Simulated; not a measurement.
# CdTe (F-43m): band gap by G0W0 on PBE

Wanted: the fundamental gap of CdTe (F-43m) with a many-body correction, and what it costs.

Program: an electronic-structure code. Level of theory: PBE, then G0W0 on it, plane waves, PAW. Results are calculated unless marked as measured.

**The experiments to reproduce.**

- Gap 1.32 ± 0.02 eV: direct optical gap from Tauc analysis, 2.5 h deposition; UV-vis diffuse reflectance; film (electrodeposited 2.5 h on FTO, nearly stoichiometric) (“Electrodeposition of CdTe Thin Films for Solar Energy Water Splitting”, 2020, pmc:7177234).

- Gap 1.592 eV: near-band-edge L1 bound-exciton energy extrapolated to 0 K (Varshni), slightly below the true gap; temperature-dependent photoluminescence; 0 K; bulk crystal (vertical Bridgman single crystal) (“Photoluminescence characteristics of Cd1-xMnxTe single crystals grown by the vertical Bridgman method”, 2012, pmc:3275455).

- Gap 1.48 ± 0.02 eV: direct optical gap from Tauc analysis, 1.5 h deposition; UV-vis diffuse reflectance; film (electrodeposited 1.5 h on FTO, Te-rich) (“Electrodeposition of CdTe Thin Films for Solar Energy Water Splitting”, 2020, pmc:7177234).

## (1) Starting point

It takes space group F-43m (No. 216, cubic). Conventional cell: a = 6.480 Å, b = 6.480 Å, c = 6.480 Å, α = 90.00°, β = 90.00°, γ = 90.00°. Nearest to Cd lie 4 Te at 2.81 Å. Te has 4 Cd at 2.81 Å nearest. Farther neighbours and most contacts between anions are not listed.

The cell and positions come from the Crystallography Open Database and are kept as given unless a step says otherwise. Spin-orbit coupling is left out unless a step names it. The default PAW set here is soft_1. Its files were made with PBE.

## (2) The PBE band structure

The cheap functional maps the bands first; the places of the edges decide which points the dearer methods must see.

This step: DFT, PBE, plane waves, PAW.

The input, input.yaml:

```yaml
crystal:
  lattice:
    - [0.0, 3.24, 3.24]
    - [3.24, 0.0, 3.24]
    - [3.24, 3.24, 0.0]
  atoms:
    - { symbol: Cd, position: [0.0, 0.0, 0.0] }
    - { symbol: Te, position: [0.25, 0.25, 0.25] }
kpoints:
  mp_grid: { grid: [6, 6, 6] }
  band_path:
    path:
      - [[0.0, 0.0, 0.0], [-0.5, -0.5, 0.0], [-0.375, -0.375, 0.25]]
      - [[-0.375, 0.0, 0.375], [0.0, 0.0, 0.0], [0.0, 0.0, 0.5], [-0.5, -0.25, 0.25], [-0.5, -0.5, 0.0]]
    npoints: 10
hamiltonian:
  xc: pbe
  pseudopotentials: { kind: paw, paw: { folder: "./paw" } }
scf:
  occupations: { method: fermi_dirac, width: 0.02 }
  n_extra_bands: 4
output:
  eigenvalues: true
  write_density: true
  write_potential: true
  elf: true
  volumetric_format: npy
```

The run is started by

```
$ dft run input.yaml --threads 3 --pin off --max-ram 92160MiB --backend cuda --events-out ev --progress --plain --runs-dir out --devices 1 --max-vram 13GiB
```

Numbers of over 12 decimals in the logs are rounded to 6 here.

Log:

```text
scf.n_extra_bands = 4 over 18 filled bands (N_el = 36.0): the run solves 22 bands
GPUs: using 1 of 1 available (devices: 1).
Engine: dft, x86_64-unknown-linux-gnu
Pseudopotentials: kind: paw
Pseudopotential: Cd, paw, valence charge 20, recommended cutoff 420 eV (normal), <dir>
Pseudopotential: Te, paw, valence charge 16, recommended cutoff 420 eV (normal), <dir>
Functional definition: PBE
  parameter kappa = 0.804
  parameter beta = 0.066725
  exchange = pbe_x(kappa = kappa, mu = beta*pi^2/3)
  correlation = pbe_c(beta = beta)
device memory: the entry about to start is reckoned to put 0.9 GiB on a device that reports 60.4 GiB free (of which the cap on the GPU budget leaves the run 13.0 GiB)
GPU FFT provider: cuFFT
GPU libraries: cuBLAS 13.8.2, cuFFT 12.4.0, cuSOLVER 12.3.4
Crystal: 2 atoms, lattice volume = 68.024 Å³
Basis set: ecut = 420 eV, 1363 PW (Γ)
Bands: 22, of which v1, the nominal top of the filled ones, is band 18 counted from 1 (17 counted from 0)
Symmetry: 24 space group operations
Space group: F-43m (ITA 216), of the structure as read, at distance tolerance 4.1e-5 Å
k-points: 16 of 216 (time reversal used)
Non-local potential: Cd, projectors of the file, l = 0: 3, l = 1: 2, l = 2: 2, l = 3: 1
Non-local potential: Te, projectors of the file, l = 0: 2, l = 1: 2, l = 2: 2, l = 3: 1
PAW form: soft (Blöchl's): semilocal exchange-correlation on the pseudo side does not see the compensation charge
PAW one-centre angular grid: Cd, 590 points (default); XC on 64 Gauss nodes
PAW one-centre angular grid: Te, 590 points (default); XC on 64 Gauss nodes
Initial density: superposition of atomic densities (chi_scale 0.1, normalization cell, long waves kept (reshape's long-wave potential 0.00 eV rms))
Initial wavefunctions: pseudopotential atomic-orbital guess
GPU buffer pool allocated for 32768 grid points (all kernels)
GPU transforms: local potential and band sums: pruned to the plane-wave sphere, on 30×32×32
Functional: x = pbe(κ = 0.804, μ = 0.219515), c = pbe(β = 0.066725)
SCF iter   1: F=—  HF=-15235.488854 eV  |F-HF|=—  |Δ(HF+E_count)|=         —  Δρ=2.12e-2  dr2=2.10e-1  ethr=3.10e-3  ⟨swp⟩=7.4  Hψ=1783  notcnv=0
preconditioner: auto → none  [insulator: Δε(μ)=0.675 eV  Ē_g=11.592 eV  σ=0.020 eV  W_gap=1.00  n_scr=14 (ndim 8)  ℏωp=19.1 eV  f_vac=0.156  D(μ)=0.00/eV (n_scr^D=0)  ε∞_Penn≈3.7]
SCF iter   2: F=—  HF=-15235.463223 eV  |F-HF|=—  |Δ(HF+E_count)|=   2.56e-2  Δρ=8.93e-3  dr2=4.54e-2  ethr=5.84e-4  ⟨swp⟩=4.0  Hψ=889  notcnv=0
SCF iter   3: F=—  HF=-15235.465304 eV  |F-HF|=—  |Δ(HF+E_count)|=   2.08e-3  Δρ=4.38e-3  dr2=8.07e-3  ethr=1.26e-4  ⟨swp⟩=3.0  Hψ=578  notcnv=0
SCF iter   4: F=—  HF=-15235.466284 eV  |F-HF|=—  |Δ(HF+E_count)|=   9.80e-4  Δρ=5.57e-4  dr2=7.90e-5  ethr=2.24e-5  ⟨swp⟩=2.0  Hψ=672  notcnv=0
SCF iter   5: F=—  HF=-15235.467134 eV  |F-HF|=—  |Δ(HF+E_count)|=   8.50e-4  Δρ=1.13e-4  dr2=5.78e-6  ethr=2.19e-7  ⟨swp⟩=2.9  Hψ=658  notcnv=0
SCF iter   6: F=—  HF=-15235.467136 eV  |F-HF|=—  |Δ(HF+E_count)|=   1.21e-6  Δρ=3.01e-5  dr2=4.85e-7  ethr=1.61e-8  ⟨swp⟩=2.0  Hψ=580  notcnv=0
SCF iter   7: F=-15235.467136 eV  HF=-15235.467136 eV  |F-HF|=1.59e-8  |Δ(HF+E_count)|=   4.53e-8  Δρ=3.66e-6  dr2=8.42e-9  ethr=2.78e-10  ⟨swp⟩=5.0  Hψ=1311  notcnv=0
SCF 1 converged in 7 iterations: F = -15235.467136 eV  dr2 = 8.42e-9
  greatest PAW one-centre occupation: 1.000 electrons in one spin orbital (limit 2), on the Cd atom at site 0 (counted from 0), in its partial waves of l = 0
device memory: the entry about to start is reckoned to put 1.4 GiB on a device that reports 61.3 GiB free (of which the cap on the GPU budget leaves the run 13.0 GiB)
NSCF: frozen V_eff on 62 k-points, pencils in batches of 32, up to order 100
SCF converged after 7 iterations
Free energy (F): -15235.467136 eV
Harris-Foulkes:  -15235.467136 eV  (|F-HF|=1.59e-8)
Internal energy: -15235.467136 eV  (E = F + TS)
E sigma→0 (E₀):  -15235.467136 eV
Fermi energy:    7.857116 eV
--- Per-component energies (eV) ---
  E_band       = -789.880258
  E_kinetic    = 613.183141
  E_local      = -5808.770180  (includes V_loc(G=0)·N_el)
  E_nonlocal   = 186.526598
  E_hartree    = 2736.515601
  E_xc         = -278.895471
  E_vxc        = -297.905830  (∫ρ·V_xc dr)
  E_paw        = -8772.002933  (= ΣΔE_a)
  E_vpaw       = -955.943558  (= ΣTr[D̂ρ^β])
  E_aug_tail   = 0.000394  (compensation charges beyond the density's cutoff)
  E_ewald      = -3912.024287
  E_smearing   = -0.000000  (= −TS)
  E_closure    = 0.000000  (closes the sum)
  Σ components = -15235.467136   (vs F -15235.467136, Δ=0.00e0)
--- Band table (eV; the first three rows and the last of 16) ---
  k-point 0: bands = [... 14 lower, -0.5605, 7.4608, 7.4608, 7.4608, 8.2315, 12.0777, 12.0777, 12.0777]
  k-point 1: bands = [... 14 lower, -0.5616, 5.7263, 7.2331, 7.2331, 9.3199, 12.1928, 12.4162, 12.4162]
  k-point 2: bands = [... 14 lower, -0.4578, 3.8833, 6.8520, 6.8520, 9.3927, 12.7029, 12.7029, 13.7219]
  k-point 15: bands = [... 14 lower, -0.0069, 3.2455, 5.2505, 5.3428, 11.1786, 11.2574, 14.1561, 14.4546]
```

It took 17 s on 1 × NVIDIA H100 80GB HBM3 (shared by 6 runs) with 3 threads of AMD EPYC 7R13 (Zen 3), shared host; peak memory 0.96 GiB; 3 s of CPU time.

In the SCF lines HF is the Harris–Foulkes energy and dr2 the Hartree energy of the density residual, in eV; the loop may stop once dr2 is under the threshold and the program's other checks hold. Hψ counts applications of the Hamiltonian.

Numbers from this step:

- filled bands: 18
- gap: 0.7707 eV
- valence top at: Γ
- conduction bottom at: Γ
- least direct gap: 0.7707 eV

The gap is direct, at Γ.

The electronic bands at the labelled points (eV, zero at the top of the highest nominally filled band):

```csv
point,band 15,band 16,band 17,band 18,band 19,band 20,band 21,band 22
Γ,-8.02,0.00,0.00,0.00,0.77,4.62,4.62,4.62
halfway,-7.99,-2.66,-1.08,-1.08,2.95,3.34,6.49,6.49
X,-7.53,-4.30,-1.86,-1.86,2.61,2.68,8.83,9.15
halfway,-7.51,-4.27,-2.15,-1.78,2.72,3.25,8.09,8.49
U,-7.48,-4.20,-2.55,-1.54,2.90,4.52,7.35,7.48
jump to K,-7.48,-4.20,-2.55,-1.54,2.90,4.52,7.35,7.48
halfway,-7.96,-3.01,-1.49,-0.45,2.83,4.89,5.33,5.45
Γ,-8.02,0.00,0.00,0.00,0.77,4.62,4.62,4.62
halfway,-8.02,-2.72,-0.43,-0.43,1.99,5.17,5.17,5.37
L,-7.67,-4.42,-0.77,-0.77,1.82,5.21,5.21,7.07
halfway,-7.57,-4.23,-2.06,-1.26,3.24,4.61,5.99,7.21
W,-7.45,-4.18,-2.32,-2.19,4.26,4.69,5.57,6.32
halfway,-7.49,-4.25,-2.10,-2.04,3.32,3.32,7.46,7.56
X,-7.53,-4.30,-1.86,-1.86,2.61,2.68,8.83,9.15
```

The electronic bands as a text plot (rows in eV, shown from -8.0 to 4.6 only):

```
    4.4 |+++             ++      +++++++++            ++ +++
    3.8 |   +           +                               +   ++
    3.3 |    +++++     +   +++++                      ++     ++
    2.8 |    ++++++++++++++     ++                  ++         ++
    2.3 |   +                     ++        +      +
    1.7 |  +                        +    +++ ++++++
    1.2 | +                          +  +
    0.7 |+                            ++
    0.1 |**                         ******
   -0.4 | ***                   ******  * *****
   -0.9 |  * ***            **** ****    *     *******
   -1.4 |   *   **       ***    *         *         * ***
   -2.0 |    **   *******      *  **       *         **  ********
   -2.5 |      *        *******  *          *          ******
   -3.0 |       *               *            *
   -3.5 |        *             *              *
   -4.1 |         *************                *     ************
   -4.6 |                                       *****
   -5.1 |
   -5.6 |
   -6.2 |
   -6.7 |
   -7.2 |                                                ****
   -7.7 |      ******************            ************    ****
         Γ           X  U|K            Γ         L        W     X
```

ELF in the ac plane of a cell with a along [110], b along [-110] and c along [001] of the cube at fractional y = 0.000, with atoms of Cd and Te within 0.2 Å of it. It is the smooth field of the valence electrons, not physical close to the nuclei.

Values, 10 rows by 16 columns, each cell a mean:
```
0.58 0.28 0.40 0.61 0.61 0.51 0.25 0.49 0.58 0.28 0.40 0.61 0.61 0.51 0.25 0.49
0.22 0.33 0.57 0.31 0.25 0.52 0.44 0.22 0.22 0.33 0.57 0.31 0.25 0.52 0.44 0.22
0.16 0.52 0.50 0.11 0.06 0.39 0.59 0.23 0.16 0.52 0.50 0.11 0.06 0.39 0.59 0.23
0.07 0.40 0.58 0.40 0.36 0.54 0.51 0.13 0.07 0.40 0.58 0.40 0.36 0.54 0.51 0.13
0.02 0.13 0.42 0.58 0.59 0.49 0.21 0.03 0.02 0.13 0.42 0.58 0.59 0.49 0.21 0.03
0.01 0.02 0.07 0.17 0.19 0.10 0.03 0.01 0.01 0.02 0.07 0.17 0.19 0.10 0.03 0.01
0.05 0.03 0.02 0.02 0.02 0.01 0.02 0.04 0.05 0.03 0.02 0.02 0.02 0.01 0.02 0.04
0.14 0.11 0.05 0.01 0.01 0.03 0.09 0.13 0.14 0.11 0.05 0.01 0.01 0.03 0.09 0.13
0.28 0.21 0.13 0.05 0.04 0.10 0.19 0.26 0.28 0.21 0.13 0.05 0.04 0.10 0.19 0.26
0.70 0.33 0.19 0.28 0.30 0.21 0.26 0.58 0.70 0.33 0.19 0.28 0.30 0.21 0.26 0.58
```
Columns run along a (9.2 Å), rows up along c (6.5 Å), edges of the conventional cell, whose origin can differ from the input's. Atoms in or near the plane, at fractional coordinates: Cd at (0.50, 0.00), Cd at (0.00, 0.00), Te at (0.75, 0.75), Te at (0.25, 0.75).

Valence density in the ac plane of a cell with a along [110], b along [-110] and c along [001] of the cube at fractional y = 0.000, with atoms of Cd and Te within 0.2 Å of it. It is the smooth field of the valence electrons, not physical close to the nuclei.

Ten steps, logarithmic in the rise over the least value, from '0' (0 e/Å³) to '9' (23 e/Å³), each cell a mean:
```
97411111112689741111111268
65312222212466531222221246
32122455321223212245532122
11124788521111112478852111
00124798631000012479863100
00013677421000001367742100
00012343210000001234321000
00001122100000000112210000
00000011000000000001100000
00000000000000000000000000
00000000000000000000000000
00000000000000000000000000
00000000000000000000000000
00000000000000000000000000
11000000000111100000000011
43100000001244310000000124
86310000002578631000000257
98510000013699851000001369
```
Columns run along a (9.2 Å), rows up along c (6.5 Å), edges of the conventional cell, whose origin can differ from the input's. Atoms in or near the plane, at fractional coordinates: Cd at (0.50, 0.00), Cd at (0.00, 0.00), Te at (0.75, 0.75), Te at (0.25, 0.75).

## (3) G0W0 on the 4×4×4 mesh

G0W0 replaces the xc potential by the self-energy, built once from these orbitals. Only a window of levels is corrected, while the sums run over the empty bands that the input names.

This step: G0W0 on PBE, plane waves, PAW.

input.yaml, the sections that differ from step 2:

```yaml
kpoints:
  mp_grid: { grid: [4, 4, 4] }
scf:
  occupations: { method: fixed }
gw:
  n_empty_bands: 436
  ecut_chi: 200.0
  qp_bands: [v2, c2]
  qp_kpoints: band_edges
  screening: { model: contour_deformation }
# crystal, hamiltonian: as in step 2
# output: removed
```

Log:

```text
GPUs: using 1 of 1 available (devices: 1).
[...]
GPU FFT provider: cuFFT
GPU libraries: cuBLAS 13.8.2, cuFFT 12.4.0, cuSOLVER 12.3.4
Crystal: 2 atoms, lattice volume = 68.024 Å³
Basis set: ecut = 420 eV, 1363 PW (Γ)
Bands: 22, of which v1, the nominal top of the filled ones, is band 18 counted from 1 (17 counted from 0)
Symmetry: 24 space group operations
[...]
k-points: 8 of 64 (time reversal used)
[...]
GPU buffer pool allocated for 32768 grid points (all kernels)
[...]
SCF iter   1: F=—  HF=-15235.429300 eV  |F-HF|=—  |Δ(HF+E_count)|=         —  Δρ=2.14e-2  dr2=2.13e-1  ethr=3.10e-3  ⟨swp⟩=4.6  Hψ=693  notcnv=0  defer=13
[...]
SCF iter   7: F=-15235.410497 eV  HF=-15235.410497 eV  |F-HF|=1.50e-8  |Δ(HF+E_count)|=   1.78e-7  Δρ=3.60e-6  dr2=1.03e-8  ethr=2.78e-10  ⟨swp⟩=7.9  Hψ=795  notcnv=0
SCF 1 converged in 7 iterations: F = -15235.410497 eV  dr2 = 1.03e-8
[...]
NSCF: frozen V_eff on 8 k-points
the band table was solved once the SCF had ended and its energy, with any forces and stress, was formed, with the checks that follow a solve (901 applications of the Hamiltonian). They found nothing against the state; the energy, forces and stress were not computed again (output.eigenvalues in the input reference)
[...]
G₀W₀ screening: q 1/8
[... further progress lines ...]
[...]
SCF converged after 7 iterations
Free energy (F): -15235.410497 eV
[...]
Internal energy: -15235.410497 eV  (E = F + TS)
E sigma→0 (E₀):  -15235.410497 eV
Fermi energy:    7.483641 eV
[...]
--- Band table (eV; the first three rows and the last of 8) ---
  k-point 0: bands = [... 14 lower, -0.5667, 7.4836, 7.4836, 7.4836, 8.2436, 12.0835, 12.0835, 12.0835]
  k-point 1: bands = [... 14 lower, -0.5670, 4.7536, 7.0541, 7.0541, 9.4647, 12.6353, 12.6353, 12.8449]
  k-point 2: bands = [... 14 lower, -0.2096, 3.0530, 6.7070, 6.7070, 9.2939, 12.6758, 12.6758, 14.5445]
  k-point 7: bands = [... 14 lower, 0.0130, 3.2904, 5.1585, 5.2837, 11.7323, 12.1630, 13.0387, 13.7932]
--- G₀W₀: contour deformation, 8 samples at zero and on the imaginary axis and 2 off it, 64 q-points, 436 empty bands' worth ---
  eigenvalues of the whole cell's RPA ε∞ on this k-mesh (on a slab, of 1 + 4πα/V) = 26.1890, 26.1890, 26.1890; static W/v taken at q = 0 is 0.038184
  bands read: the sum over 454 bands ends inside a degenerate multiplet in 2 slots, whose members it reads at an even weight; the widest, k=2: bands 454 to 455 (counted from 1) at 1/2 each
  gw.qp_kpoints: band_edges: 5 of 8 stored k-points solved, in 1 pass; an edge of the gap read off the rows below is read off those points alone
    valence top: of the k-points left out ik 5 came nearest to being solved in a further pass, in band 18 (counted from 1, as in the quasiparticle table): it holds the edge there only if its correction is more favourable than any solved in that band by at least 0.808 eV; those differ by 0.074 eV
    conduction bottom: of the k-points left out ik 4 came nearest to being solved in a further pass, in band 19 (counted from 1, as in the quasiparticle table): it holds the edge there only if its correction is more favourable than any solved in that band by at least 2.057 eV; those differ by 0.219 eV
    ik  band        ε_KS         Σx   Σc(E_QP)       V_xc       Z   E_QP_lin       E_QP  E_QP is
     0    17      7.4836   -17.9267     1.4079   -15.8956  0.7362     6.8230     6.8604  root
     0    18      7.4836   -17.9267     1.4079   -15.8956  0.7362     6.8230     6.8604  root
     0    19      8.2436    -9.3527    -4.0180   -13.3171  0.7580     8.1902     8.1900  root
     0    20     12.0835    -6.6240    -4.2328   -10.8587  0.7403    12.0854    12.0854  root
     1    17      7.0541   -17.3052     1.5124   -15.1479  0.7330     6.3660     6.4091  root
     1    18      7.0541   -17.3052     1.5124   -15.1479  0.7330     6.3660     6.4091  root
     1    19      9.4647    -8.7070    -4.0241   -12.7008  0.7522     9.4344     9.4343  root
     1    20     12.6353    -6.7439    -4.3725   -11.1248  0.7352    12.6437    12.6437  root
     2    17      6.7070   -16.9213     1.6331   -14.6241  0.7293     5.9938     6.0429  root
     2    18      6.7070   -16.9213     1.6331   -14.6241  0.7293     5.9938     6.0429  root
     2    19      9.2939    -8.3720    -3.9736   -12.3137  0.7549     9.2621     9.2621  root
     2    20     12.6758    -6.5122    -4.2899   -10.7850  0.7345    12.6586    12.6586  root
     3    17      6.3955   -16.4673     1.7010   -14.0965  0.7262     5.6739     5.7258  root
     3    18      6.3955   -16.4673     1.7010   -14.0965  0.7262     5.6739     5.7258  root
     3    19     10.4191    -8.8810    -4.1026   -13.0019  0.7445    10.4374    10.4374  root
     3    20     10.8130    -6.4781    -3.9523   -10.2775  0.7552    10.6611    10.6601  root
     6    17      5.6167   -15.6897     1.9941   -12.9983  0.7144     4.8542     4.9195  root
     6    18      5.6167   -15.6897     1.9941   -12.9983  0.7144     4.8542     4.9195  root
     6    19     10.0843    -5.9179    -3.6674    -9.3846  0.7621     9.8853     9.8835  root
     6    20     10.1522    -8.1022    -3.8910   -11.9523  0.7513    10.1114    10.1113  root
```

Wall time 26 s (1 × NVIDIA H100 80GB HBM3 (shared by 6 runs) with 3 threads); peak memory 1.5 GiB; 10 s of CPU time.

This step gave:

| Quantity | Value |
| --- | --- |
| bands summed | 454 |
| RPA ε∞ on this mesh (eigenvalues) | 26.19, 26.19, 26.19 |
| plane waves in the screening matrix | 411 |
| q-points in the mesh | 64 |
| G0W0 gap on the mesh | 1.330 eV |
| k of the valence top | 0, 0, 0 |
| k of the conduction bottom | 0, 0, 0 |
| starting gap on the mesh | 0.7600 eV |
| Z at the valence top | 0.7362 |
| Z at the conduction bottom | 0.7580 |
| least direct G0W0 gap on the computed points | 1.330 eV |

The gap on the mesh goes from 0.76 eV to 1.33 eV, a correction of +0.57 eV. Between the two edge states, bare exchange in place of the xc potential would open the gap by 6.00 eV, and correlation takes back 5.43 eV.

Limits: finite bands, cutoff and mesh; mesh may overstate the screening; no spin-orbit coupling; coarse k mesh. v1 is the top filled band, c1 the lowest empty one. Levels before and after the correction, in eV, zero at the valence-band top of each column:

```csv
,conduction bottom,valence top
Kohn-Sham,0.76,0.00
G0W0,1.33,0.00
```

```csv
,level,occupation,energy (eV)
Kohn-Sham,Γ v2-v1,2,0.000
Kohn-Sham,Γ c1,0,0.760
Kohn-Sham,Γ c2,0,4.600
G0W0,Γ v2-v1,2,0.000
G0W0,Γ c1,0,1.330
G0W0,Γ c2,0,5.225
```

(Part 1 of 2 ends here.)

[Paths, hosts, dates, memory and timing lines, banners, echoed tables and standing remarks are left out of the program output.]

[Logs are printed without paths, hosts, clocks, repeated set-up lines and the standing remarks that a program may print on its own settings, such as how far it seeks lower states.]

[Runs of the session that timed out or met a known fault of the program may be left out.]

[Cells called generated may have been cut or substituted from an entry of the Crystallography Open Database or the Materials Project.]

[Hosts, paths, dates, database ids (printed as entryN), source tags and the programs' standing remarks are cut or masked in the printed files.]
